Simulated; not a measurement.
**hypothetical ScV2Pb2: which magnetic order is lowest**

Wanted: the moments of hypothetical ScV2Pb2 and the energy of each order that was tried.

Calculated with an electronic-structure code; LDA; plane-wave spin-polarised DFT, collinear, default PAW files, relaxation of atoms and cell.

**1. The structure**

The structure is tetragonal, space group I4/mmm (No. 139). Conventional cell: a = 4.156 Å, b = 4.156 Å, c = 11.159 Å, α = 90.00°, β = 90.00°, γ = 90.00°. Sc has 8 Pb at 3.23 Å and 8 V at 3.48 Å nearest. Nearest to V lie 4 Pb at 2.53 Å and 4 V at 2.94 Å and 4 Sc at 3.48 Å. Nearest to Pb lie 4 V at 2.53 Å and 1 Pb at 2.70 Å and 4 Sc at 3.23 Å. invented: LaFe2Ge2 (I4/mmm) with Pb for Ge, V for Fe, Sc for La. Farther neighbours are not listed.

**2. Coarse relaxation**

Lattice and positions are set free, within the symmetry that the program keeps.

Input file input.yaml:

```yaml
crystal:
  lattice:
    - [-2.07811, 2.07811, 5.579688]
    - [2.07811, -2.07811, 5.579688]
    - [2.07811, 2.07811, -5.579688]
  atoms:
    - { symbol: Sc, position: [0.0, 0.0, 0.0] }
    - { symbol: V, position: [0.75, 0.25, 0.5], spin: 1.5 }
    - { symbol: V, position: [0.25, 0.75, 0.5], spin: 1.5 }
    - { symbol: Pb, position: [0.62101412, 0.62101412, 0.0] }
    - { symbol: Pb, position: [0.37898588, 0.37898588, 0.0] }
magnetization:
  spin_polarized: true
kpoints:
  mp_grid: { grid: [8, 8, 8] }
hamiltonian:
  xc: lda
scf:
  occupations: { method: fermi_dirac, width: 0.15 }
  lower_state_search: "off"
relax:
  adjacent_minimum: "off"
  f_tol: 0.05
  max_steps: 40
  cell: { stress_tol: 0.5 }
```

On the command line:

```sh
dft run input.yaml --threads 2 --pin off --max-ram 5120MiB --backend cpu --events-out ev --progress --plain --runs-dir out
```

Numbers of over 12 decimals in the logs are rounded to 6 here.

Output:

```text
basis.fft_grid_basis auto: the FFT boxes are laid along the combinations [[1, 0, 1], [0, 1, 1], [0, 0, 1]] of the cell's own vectors, 4.156, 4.156 and 6.306 Å long. The dense box has 30×30×45 points. Along the cell's own vectors, as sized, it would have 45×45×45, 2.25 times as many. Of the 16 symmetry operations that the crystal satisfies within crystal.symmetry.tolerance (time reversal apart; of a slab, those that k [...]
band count auto-derived: 42 (N_el = 65.0; filled up to band 33; 41 by the electrons, moments and atoms)
Engine: dft, aarch64-unknown-linux-gnu
Pseudopotentials: kind: paw
Pseudopotential: Sc, paw, valence charge 11, recommended cutoff 420 eV (normal), Sc.paw
Pseudopotential: V, paw, valence charge 13, recommended cutoff 420 eV (normal), V.paw
Pseudopotential: Pb, paw, valence charge 14, recommended cutoff 420 eV (normal), Pb.paw
Functional definition: SPW92
  exchange = slater_x
  correlation = pw_c
Crystal: 5 atoms, lattice volume = 96.384 Å³
Basis set: ecut = 420 eV, 1871 PW (Γ), FFT grids on a1+a3, a2+a3, a3
Bands: 42, of which v1, the nominal top of the filled ones, is band 33 counted from 1 (32 counted from 0)
Symmetry: 16 space group operations
Space group: I4/mmm (ITA 139), of the structure as read, at distance tolerance 4.6e-5 Å
Magnetic group: BNS 139.531 (UNI 1191), of the structure as read, at distance tolerance 4.6e-5 Å
k-points: 59 of 512
Non-local potential: Sc, projectors of the file, l = 0: 3, l = 1: 2, l = 2: 3, l = 3: 1
Non-local potential: V, projectors of the file, l = 0: 3, l = 1: 2, l = 2: 3, l = 3: 1
Non-local potential: Pb, projectors of the file, l = 0: 2, l = 1: 2, l = 2: 2, l = 3: 2
PAW form: soft (Blöchl's): semilocal exchange-correlation on the pseudo side does not see the compensation charge
PAW frozen core: Sc, regenerated for the run's functional, and the local potential with it (the file was generated under x = pbe(κ = 0.804, μ = 0.219515), c = pbe(β = 0.066725))
PAW frozen core: V, regenerated for the run's functional, and the local potential with it (the file was generated under x = pbe(κ = 0.804, μ = 0.219515), c = pbe(β = 0.066725))
PAW frozen core: Pb, regenerated for the run's functional, and the local potential with it (the file was generated under x = pbe(κ = 0.804, μ = 0.219515), c = pbe(β = 0.066725))
PAW one-centre angular grid: Sc, 590 points (default); XC on 64 Gauss nodes
PAW one-centre angular grid: V, 590 points (default); XC on 64 Gauss nodes
PAW one-centre angular grid: Pb, 590 points (default); XC on 64 Gauss nodes
Initial density: superposition of atomic densities (chi_scale 0.1, normalization cell, long waves kept (reshape's long-wave potential 0.00 eV rms))
Starting moments: Σ|m| = 3 μB on 2 of 5 sites
Initial wavefunctions: pseudopotential atomic-orbital guess
Functional: x = slater, c = lda
SCF iter   1: F=—  HF=-31015.549853 eV  |F-HF|=—  |Δ(HF+E_count)|=         —  Δρ=6.51e-2 (↑4.81e-2 ↓6.51e-2)  dr2=2.90e1  dr2_m=1.45e-1  M=2.528 μB ∫|m|=2.805 μB  β_m=0.30  ethr=3.10e-3  ⟨swp⟩=6.4  Hψ=20115  notcnv=0
preconditioner: auto → Kerker (q_TF=auto, 2.555 Å⁻¹)  [metal: Δε(μ)=0.002 eV  Ē_g=9.793 eV  σ=0.150 eV  W_gap=0.00  n_scr=32 (ndim 8)  ℏωp=24.2 eV  f_vac=0.000  D(μ)=6.11/eV (n_scr^D=62)]
spin=Collinear: Kerker preconditioning applied to the charge; magnetization (m = ρ↑ − ρ↓) channel mixes plain (no charge-response kernel on spin).
SCF iter   2: F=—  HF=-31013.263659 eV  |F-HF|=—  |Δ(HF+E_count)|=    2.29e0  Δρ=5.32e-2 (↑5.32e-2 ↓3.07e-2)  dr2=4.92e0  dr2_m=8.94e-1  M=1.426 μB ∫|m|=1.762 μB  β_m=0.30  ethr=3.10e-3  ⟨swp⟩=3.6  Hψ=11216  notcnv=0
SCF iter   3: F=—  HF=-31012.721146 eV  |F-HF|=—  |Δ(HF+E_count)|=   5.43e-1  Δρ=2.87e-2 (↑2.21e-2 ↓2.87e-2)  dr2=3.21e0  dr2_m=3.60e-1  M=1.518 μB ∫|m|=1.805 μB  β_m=0.30  ethr=3.10e-3  ⟨swp⟩=3.3  Hψ=8631  notcnv=0  defer=1
[...]
relax step   4: F+E_penalty+E_count = -31013.54095149 eV  Δ(F+E_penalty+E_count) = -2.978e-1 eV  max|allowed force component| = 7.877e-1 eV/Å  Δτ_max = 0.0686 Å  P = +0.174 GPa  Ω = 97.369 Å³  energy of the carried Pulay correction = -1.883e-4 eV  (10 SCF iters, dr2 threshold 5.00e-7 eV, accepted)
relax step   6: F+E_penalty+E_count = -31013.65526810 eV  Δ(F+E_penalty+E_count) = -1.932e-3 eV  max|allowed force component| = 1.215e-1 eV/Å  Δτ_max = 0.0107 Å  P = -0.812 GPa  Ω = 96.769 Å³  energy of the carried Pulay correction = -7.374e-5 eV  (9 SCF iters, dr2 threshold 5.00e-7 eV, accepted)
relax step   8: F+E_penalty+E_count = -31013.70929737 eV  Δ(F+E_penalty+E_count) = -5.170e-2 eV  max|allowed force component| = 2.912e-4 eV/Å  Δτ_max = 0.0000 Å  P = +0.845 GPa  Ω = 96.208 Å³  stress off target by 2.28e0 GPa  SCF on the basis re-selected at this cell (its energy is not comparable with the rows above)  (7 SCF iters)
relax step  10: F+E_penalty+E_count = -31013.72915560 eV  Δ(F+E_penalty+E_count) = -4.795e-3 eV  max|allowed force component| = 3.337e-2 eV/Å  Δτ_max = 0.0017 Å  P = +0.142 GPa  Ω = 96.565 Å³  energy of the carried Pulay correction = +5.299e-6 eV  (8 SCF iters, dr2 threshold 5.00e-7 eV, accepted)
relax step  11: F+E_penalty+E_count = -31013.72931967 eV  Δ(F+E_penalty+E_count) = -1.641e-4 eV  max|allowed force component| = 3.329e-2 eV/Å  Δτ_max = 0.0000 Å  P = +0.145 GPa  Ω = 96.565 Å³  stress off target by 3.69e-1 GPa  SCF on the basis re-selected at this cell (its energy is not comparable with the rows above)  (4 SCF iters)
basis re-selected at this cell: Δ(F+E_penalty+E_count) = -1.641e-4 eV, ΔP = +0.003 GPa vs the last step (what re-selecting the basis moved, of the pressure what is left beyond the Pulay correction that the steps carried, after the strain that the cell walked since its last selection, with what the two solves' SCF thresholds leave and, on support functions, any second-order correction that the steps lacked; it is no m [...]
SCF converged after 4 iterations
Magnetization: -0.0000 μB (32.5000 up, 32.5000 down)
Absolute magnetization: 0.0000 μB (∫|ρ↑−ρ↓|, with the PAW one-centre terms)
Spin contamination: 0.0000 ħ² per cell (⟨S²⟩ above its minimum at these occupations)
Per-site moments (μB) at R_I (Å): [(8.562001226796732e-7, 1.249593), (-2.1425074923402907e-6, 1.092064), (-2.1425074925965466e-6, 1.092064), (4.734846280526013e-8, 1.121614), (4.734846251254127e-8, 1.121614)]
Free energy (F): -31013.729320 eV
Harris-Foulkes:  -31013.729320 eV  (|F-HF|=1.52e-9)
Internal energy: -31013.436065 eV  (E = F + TS)
E sigma→0 (E₀):  -31013.582692 eV
Entropy (-TS):   -0.293255 eV (-58.651 meV/atom)
Fermi energy:    14.216526 eV
--- Per-component energies (eV) ---
  E_band       = -462.986359
  E_kinetic    = 1528.265618
  E_local      = -4944.082621  (includes V_loc(G=0)·N_el)
  E_nonlocal   = 717.774465
  E_hartree    = 2085.964431
  E_xc         = -801.479086
  E_vxc        = -727.750033  (∫ρ·V_xc dr)
  E_paw        = -23251.136676  (= ΣΔE_a)
  E_vpaw       = -1209.120360  (= ΣTr[D̂ρ^β])
  E_aug_tail   = 0.000572  (compensation charges beyond the density's cutoff)
  E_ewald      = -6349.584563
  E_core_change = 0.841795  (= ΣΔE_core)
  E_smearing   = -0.293255  (= −TS)
  E_closure    = 0.000000  (closes the sum)
  Σ components = -31013.729320   (vs F -31013.729320, Δ=0.00e0)
--- Forces (eV/Å), atoms counted from 1 ---
  atom   1  Sc     0.00000000     0.00000000     0.00000000
  atom   2  V      0.00000000    -0.00000000     0.00000000
  atom   3  V     -0.00000000    -0.00000000     0.00000000
  atom   4  Pb     0.00000000    -0.00000000     0.03329034
  atom   5  Pb     0.00000000    -0.00000000    -0.03329034
  max |Σ_I F_I| component: 1.65e-17 eV/Å
--- Stress (GPa, compression-positive) ---
        0.033391       0.000000       0.000000
        0.000000       0.033391       0.000000
        0.000000       0.000000       0.368743
  P = ⅓ Tr σ = 0.1452 GPa (1.452 kbar)
--- Relaxed structure (9 steps of the walk, 9 accepted, 2 SCFs on fresh bases) ---
  F+E_penalty+E_count = -31013.72931967 eV   max|allowed force component| = 3.329e-2 eV/Å   (the final SCF, on the basis selected at the relaxed cell)
  cell:  # Å, volume = 96.5654 Å³
    - [-1.872015, 1.872015, 6.888789]
    - [1.872015, -1.872015, 6.888789]
    - [1.872015, 1.872015, -6.888789]
  atoms:
    - { symbol: Sc, position: [1.2435989080226757e-19, 1.2435989080226738e-19, 0] }
    - { symbol: V, position: [0.750000, 0.25, 0.5] }
    - { symbol: V, position: [0.25, 0.750000, 0.5] }
    - { symbol: Pb, position: [0.606867, 0.606867, 0] }
    - { symbol: Pb, position: [0.393133, 0.393133, 0] }
```

It took 2.6 min on 2 threads of Arm Neoverse V2, shared host; peak memory 0.63 GiB; 5.1 min of CPU time.

Step by step:

```csv
step,energy less that of the first step (eV),largest force component (eV/Å),pressure (GPa),volume (Å³)
1,0.0000,1.4473,10.19,96.38
2,-0.5492,0.2404,1.03,101.66
3,-0.9372,0.2183,-0.89,101.16
4,-1.2349,0.7877,0.17,97.37
5,-1.3473,0.2086,1.13,95.45
6,-1.3493,0.1215,-0.81,96.77
7,-1.3516,0.0010,0.00,96.21
8*,-1.4033,0.0003,0.85,96.21
9,-1.4184,0.0060,0.33,96.50
10,-1.4231,0.0334,0.14,96.57
11*,-1.4233,0.0333,0.15,96.57
```

Relaxation steps marked * repeat the geometry before them on a plane-wave basis chosen anew for their cell, so energy and pressure can jump there.

The run keeps the 16 symmetry operations that it works with, so distortions that break them were not tested.

```csv
cell as run,before,after,change
a (Å),6.306,7.380,+17.0 %
b (Å),6.306,7.380,+17.0 %
c (Å),6.306,7.380,+17.0 %
α (°),141.52,150.61,+6.4 %
β (°),141.52,150.61,+6.4 %
γ (°),55.55,42.04,-24.3 %
volume (Å³/atom),19.28,19.31,+0.2 %
```

The atoms that moved most (Å, as changes of fractional coordinates times the final cell):

```csv
atom,dx,dy,dz,length
Pb4,0.000,0.000,-0.195,0.195
Pb5,0.000,0.000,0.195,0.195
```

Final coordinates:

```xyz
5
Lattice="-1.8720 1.8720 6.8888 1.8720 -1.8720 6.8888 1.8720 1.8720 -6.8888" Properties=species:S:1:pos:R:3 pbc="T T T"
Sc    0.0000    0.0000    0.0000
V     0.0000    1.8720    3.4444
V     1.8720    0.0000    3.4444
Pb    0.0000    0.0000    8.3612
Pb    0.0000    0.0000    5.4164
```

The relaxation ends with a largest force component of 0.033 eV/Å and a pressure of 0.15 GPa.

**3. Relaxation**

This relaxation starts from the cell in which the run before ended, with a plane-wave basis chosen for that cell.

Input file input.yaml:

```yaml
crystal:
  lattice:
    - [-1.87201457, 1.87201457, 6.88878937]
    - [1.87201457, -1.87201457, 6.88878937]
    - [1.87201457, 1.87201457, -6.88878937]
  atoms:
    - { symbol: Sc, position: [0.0, 0.0, 0.0] }
    - { symbol: V, position: [0.75, 0.25, 0.5], spin: 1.5 }
    - { symbol: V, position: [0.25, 0.75, 0.5], spin: 1.5 }
    - { symbol: Pb, position: [0.60686727, 0.60686727, 0.0] }
    - { symbol: Pb, position: [0.39313273, 0.39313273, 0.0] }
magnetization:
  spin_polarized: true
kpoints:
  mp_grid: { grid: [14, 14, 14] }
hamiltonian:
  xc: lda
scf:
  occupations: { method: fermi_dirac, width: 0.15 }
  lower_state_search: "off"
relax:
  adjacent_minimum: "off"
  f_tol: 0.01
  max_steps: 60
  cell: {}
```

Output:

```text
[...]
Crystal: 5 atoms, lattice volume = 96.565 Å³
Basis set: ecut = 420 eV, 1891 PW (Γ), FFT grids on a1+a3, a2+a3, a3
Bands: 42, of which v1, the nominal top of the filled ones, is band 33 counted from 1 (32 counted from 0)
Symmetry: 16 space group operations
[...]
k-points: 244 of 2744
[...]
Starting moments: Σ|m| = 3 μB on 2 of 5 sites
[...]
SCF iter   1: F=—  HF=-31017.336479 eV  |F-HF|=—  |Δ(HF+E_count)|=         —  Δρ=7.90e-2 (↑3.69e-2 ↓7.90e-2)  dr2=3.93e1  dr2_m=6.47e-1  M=1.564 μB ∫|m|=2.081 μB  β_m=0.30  ethr=3.10e-3  ⟨swp⟩=6.5  Hψ=80893  notcnv=0
[...]
SCF iter  18: F=-31013.726569 eV  HF=-31013.726569 eV  |F-HF|=1.23e-9  |Δ(HF+E_count)|=  1.09e-10  Δρ=4.11e-7 (↑4.11e-7 ↓3.71e-7)  dr2=1.30e-9  dr2_m=3.67e-12  M=-0.000 μB ∫|m|=0.000 μB  ethr=1.00e-12  ⟨swp⟩=1.0  Hψ=61169  notcnv=0
[...]
SCF 1 converged in 18 iterations: F = -31013.726569 eV  dr2 = 1.30e-9
[...]
relax step   1: F+E_penalty+E_count = -31013.72656910 eV  Δ(F+E_penalty+E_count) = +0.000e0 eV  max|allowed force component| = 3.257e-2 eV/Å  Δτ_max = 0.0000 Å  P = +0.154 GPa  Ω = 96.565 Å³  (18 SCF iters, dr2 threshold 1.00e-7 eV, accepted)
[...]
relax step   2: F+E_penalty+E_count = -31013.72617916 eV  Δ(F+E_penalty+E_count) = +3.899e-4 eV  max|allowed force component| = 9.840e-2 eV/Å  Δτ_max = 0.0083 Å  P = -0.180 GPa  Ω = 96.965 Å³  energy of the carried Pulay correction = -7.923e-5 eV  (9 SCF iters, dr2 threshold 2.23e-7 eV, rejected (line search))
[...]
relax step   4: F+E_penalty+E_count = -31013.72696117 eV  Δ(F+E_penalty+E_count) = -1.133e-4 eV  max|allowed force component| = 8.048e-3 eV/Å  Δτ_max = 0.0007 Å  P = -0.049 GPa  Ω = 96.773 Å³  energy of the carried Pulay correction = -4.123e-5 eV  (8 SCF iters, dr2 threshold 2.46e-8 eV, accepted)
[...]
relax step   6: F+E_penalty+E_count = -31013.72711190 eV  Δ(F+E_penalty+E_count) = -4.061e-5 eV  max|allowed force component| = 4.858e-4 eV/Å  Δτ_max = 0.0001 Å  P = +0.003 GPa  Ω = 96.715 Å³  energy of the carried Pulay correction = -2.961e-5 eV  (7 SCF iters, dr2 threshold 1.62e-8 eV, accepted)
[...]
relax step   7: F+E_penalty+E_count = -31013.72713256 eV  Δ(F+E_penalty+E_count) = -2.066e-5 eV  max|allowed force component| = 4.887e-4 eV/Å  Δτ_max = 0.0000 Å  P = +0.003 GPa  Ω = 96.715 Å³  stress off target by 6.96e-3 GPa  SCF on the basis re-selected at this cell (its energy is not comparable with the rows above)  (6 SCF iters)
[...]
SCF converged after 6 iterations
Magnetization: 0.0000 μB (32.5000 up, 32.5000 down)
Absolute magnetization: 0.0000 μB (∫|ρ↑−ρ↓|, with the PAW one-centre terms)
[...]
Per-site moments (μB) at R_I (Å): [(-2.6546035464718914e-7, 1.249545), (7.128657745565938e-7, 1.088895), (7.128657745931742e-7, 1.088895), (-1.4107631745010836e-8, 1.123654), (-1.4107631909466031e-8, 1.123654)]
Free energy (F): -31013.727133 eV
[...]
Internal energy: -31013.422729 eV  (E = F + TS)
E sigma→0 (E₀):  -31013.574931 eV
Entropy (-TS):   -0.304404 eV (-60.881 meV/atom)
Fermi energy:    14.184165 eV
[...]
--- Forces (eV/Å), atoms counted from 1 ---
  atom   1  Sc     0.00000000     0.00000000     0.00000000
  atom   2  V      0.00000000     0.00000000     0.00000000
  atom   3  V      0.00000000     0.00000000     0.00000000
  atom   4  Pb     0.00000000    -0.00000000    -0.00048868
  atom   5  Pb     0.00000000     0.00000000     0.00048868
  max |Σ_I F_I| component: 2.39e-17 eV/Å
--- Stress (GPa, compression-positive) ---
        0.001387       0.000000       0.000000
        0.000000       0.001387       0.000000
        0.000000       0.000000       0.006959
  P = ⅓ Tr σ = 0.0032 GPa (0.032 kbar)
--- Relaxed structure (6 steps of the walk, 5 accepted, 1 SCFs on fresh bases) ---
[...]
cell:  # Å, volume = 96.7146 Å³
    - [-1.866582, 1.866582, 6.939656]
    - [1.866582, -1.866582, 6.939656]
    - [1.866582, 1.866582, -6.939656]
  atoms:
    - { symbol: Sc, position: [0, 0, 0] }
    - { symbol: V, position: [0.75, 0.25, 0.5] }
    - { symbol: V, position: [0.25, 0.75, 0.5] }
    - { symbol: Pb, position: [0.607056, 0.607056, 0] }
    - { symbol: Pb, position: [0.392944, 0.392944, 0] }
```

The job ended after 6.8 min (2 threads; peak memory 1.4 GiB; 14 min of CPU time).

(Continued in part 2 of 2.)

[Logs and program files are shortened in this print: banners, set-up blocks, solver, clock and traceback lines can be left out without a mark of their own.]

[Logs are printed without paths, hosts, clocks, repeated set-up lines and the standing remarks that a program may print on its own settings, such as how far it seeks lower states.]

[Hosts, paths, dates, database ids (printed as entryN), source tags and the programs' standing remarks are cut or masked in the printed files.]

[Where a cell is said to come from a database of computed structures, the database is the Materials Project.]
